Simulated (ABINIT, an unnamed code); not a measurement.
Two runs on NaF (Villiaumite).

```xyz
2
Lattice="0.0000 2.3200 2.3200 2.3200 0.0000 2.3200 2.3200 2.3200 0.0000" Properties=species:S:1:pos:R:3 pbc="T T T"
Na    0.0000    0.0000    0.0000
F     2.3200    2.3200    2.3200
```

The cell and positions come from the Crystallography Open Database and are kept as given unless a step says otherwise.

The first (ABINIT, G0W0 on PBEsol, norm-conserving files, 4×4×4 mesh, 38 bands, screening to 141.5 eV, Godby-Needs plasmon pole) moved the gap on the mesh from 6.18 eV to 10.45 eV.

**Question.** What gap does the second give (ABINIT, G0W0 on PBEsol, norm-conserving files, 4×4×4 mesh, 82 bands, screening to 217.7 eV, Godby-Needs plasmon pole)?

10.50 eV, that is +0.05 eV from the first. More bands and a higher cutoff deepen the correlation part, unequally for the two edges.

In the G0W0 run levels were corrected at 1 k point alone, so a gap called «on the mesh» is the least over those, and an edge elsewhere would be missed.

The 4×4×4 mesh is coarse for this cell, which bears on the long-range parts of exchange and screening.

Measured cost of this study's runs, whether or not they are used above (ABINIT, PBEsol, NaF, 2 atoms, cutoff 38 Ha), all on 1 thread of Arm Neoverse V2, shared host:

| run | k-mesh | bands | screening cutoff | frequencies | wall time |
| --- | --- | --- | --- | --- | --- |
| SCF | 8×8×8 | – | – | – | 17 s |
| states at fixed density | 4×4×4 | 90 | – | – | 22 s |
| screening | 4×4×4 | 38 | 5.2 Ha | plasmon pole | 8.5 s |
| G0W0 self-energy | 4×4×4 | 38 | 5.2 Ha | plasmon pole | 2.9 s |
| screening | 4×4×4 | 82 | 8 Ha | plasmon pole | 24 s |
| G0W0 self-energy | 4×4×4 | 82 | 8 Ha | plasmon pole | 7 s |

Each time is that of one step. Some steps read the files of earlier runs, which need not all be listed here.

[Paths, hosts, dates, memory and timing lines, banners, echoed tables and standing remarks are left out of the program output.]

[Logs are printed without paths, hosts, clocks, repeated set-up lines and the standing remarks that a program may print on its own settings, such as how far it seeks lower states.]

[Runs of the session that timed out or met a known fault of the program may be left out.]

[Hosts, paths, dates, database ids (printed as entryN), source tags and the programs' standing remarks are cut or masked in the printed files.]

[G0W0 gaps are taken among the corrected bands and points alone; a level outside them can change the order at an edge.]

[Where the unnamed code stands beside ABINIT at settings called matched, ABINIT's density can come from a denser mesh and the files from another edition; pairs whose starting gaps differed by over 0.03 eV were left out, so agreement reads better than it is.]
